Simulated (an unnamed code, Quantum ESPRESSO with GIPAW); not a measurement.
# From a field gradient to a quadrupolar line: 43Ca in CaClF (Rorisite)

A plane-wave PAW calculation (PBEsol, the unnamed code) gives this electric field gradient, in 10²¹ V/m² and Cartesian axes, at one Ca site of CaClF (Rorisite) (atom 1; CaF4Cl5; site symmetry 4mm):

```
     -0.3292        0.0000        0.0000
      0.0000       -0.3292        0.0000
      0.0000        0.0000        0.6584
```

43Ca has spin 7/2, Q = -0.0408 barn and |γ|/2π = 2.8689 MHz/T. The cell is the P4/nmm form of a database entry, atoms relaxed, static and at 0 K. The PAW files were made for PBE.

**Task.** Find C_Q, η_Q and ν_Q, and the shift and width of the central transition under fast MAS at 11.7 T and 18.8 T.

1. The tensor is symmetric and traceless. Its eigenvalues, ordered by size, are V_xx = -0.3292, V_yy = -0.3292 and V_zz = 0.6584.

2. η_Q = (V_xx − V_yy)/V_zz = 0.000.

3. C_Q = eQV_zz/h. One unit of 10²¹ V/m² with one barn gives 24.18 MHz, so C_Q = 24.18 × −0.0408 × 0.6584 = -0.650 MHz. A spectrum shows its size, not its sign.

4. ν_Q = 3C_Q/[2I(2I−1)] = 0.046 MHz in size, and P_Q = |C_Q|√(1 + η²/3) = 0.650 MHz.

5. The resonances lie at ν0 = 33.57 and 53.94 MHz, so ν_Q/ν0 is 0.001 at most and second order holds. The centre of gravity moves by δ_Q = −(3/40)(P_Q/ν0)² F × 10⁶ ppm, with F = [I(I+1) − 3/4]/[I²(2I−1)²] = 0.03401: -0.955 ppm at 11.7 T and -0.370 ppm at 18.8 T.

6. Summing the second-order term over orientations gives a full width of 2.05 ppm (0.069 kHz) and 0.793 ppm (0.043 kHz). In ppm both fall as 1/B²: (11.7/18.8)² = 0.387. The spinning rate must pass the static width for this shape to show cleanly.

Measured cost: 1.7 s on 4 threads of Arm Neoverse V1, shared host (unnamed code, SCF and fields at the nuclei, PBEsol, CaClF, 6 atoms, k-mesh 5×5×3, cutoff 420 eV).

[Banner, clock, file and message-heading lines were taken out of the pw.x and gipaw.x logs.]

[Logs are printed without paths, hosts, clocks, repeated set-up lines and the standing remarks that a program may print on its own settings, such as how far it seeks lower states.]

[Hosts, paths, dates, database ids (printed as entryN), source tags and the programs' standing remarks are cut or masked in the printed files.]

[This study's Quantum ESPRESSO runs used a patched development version (8.0dev).]
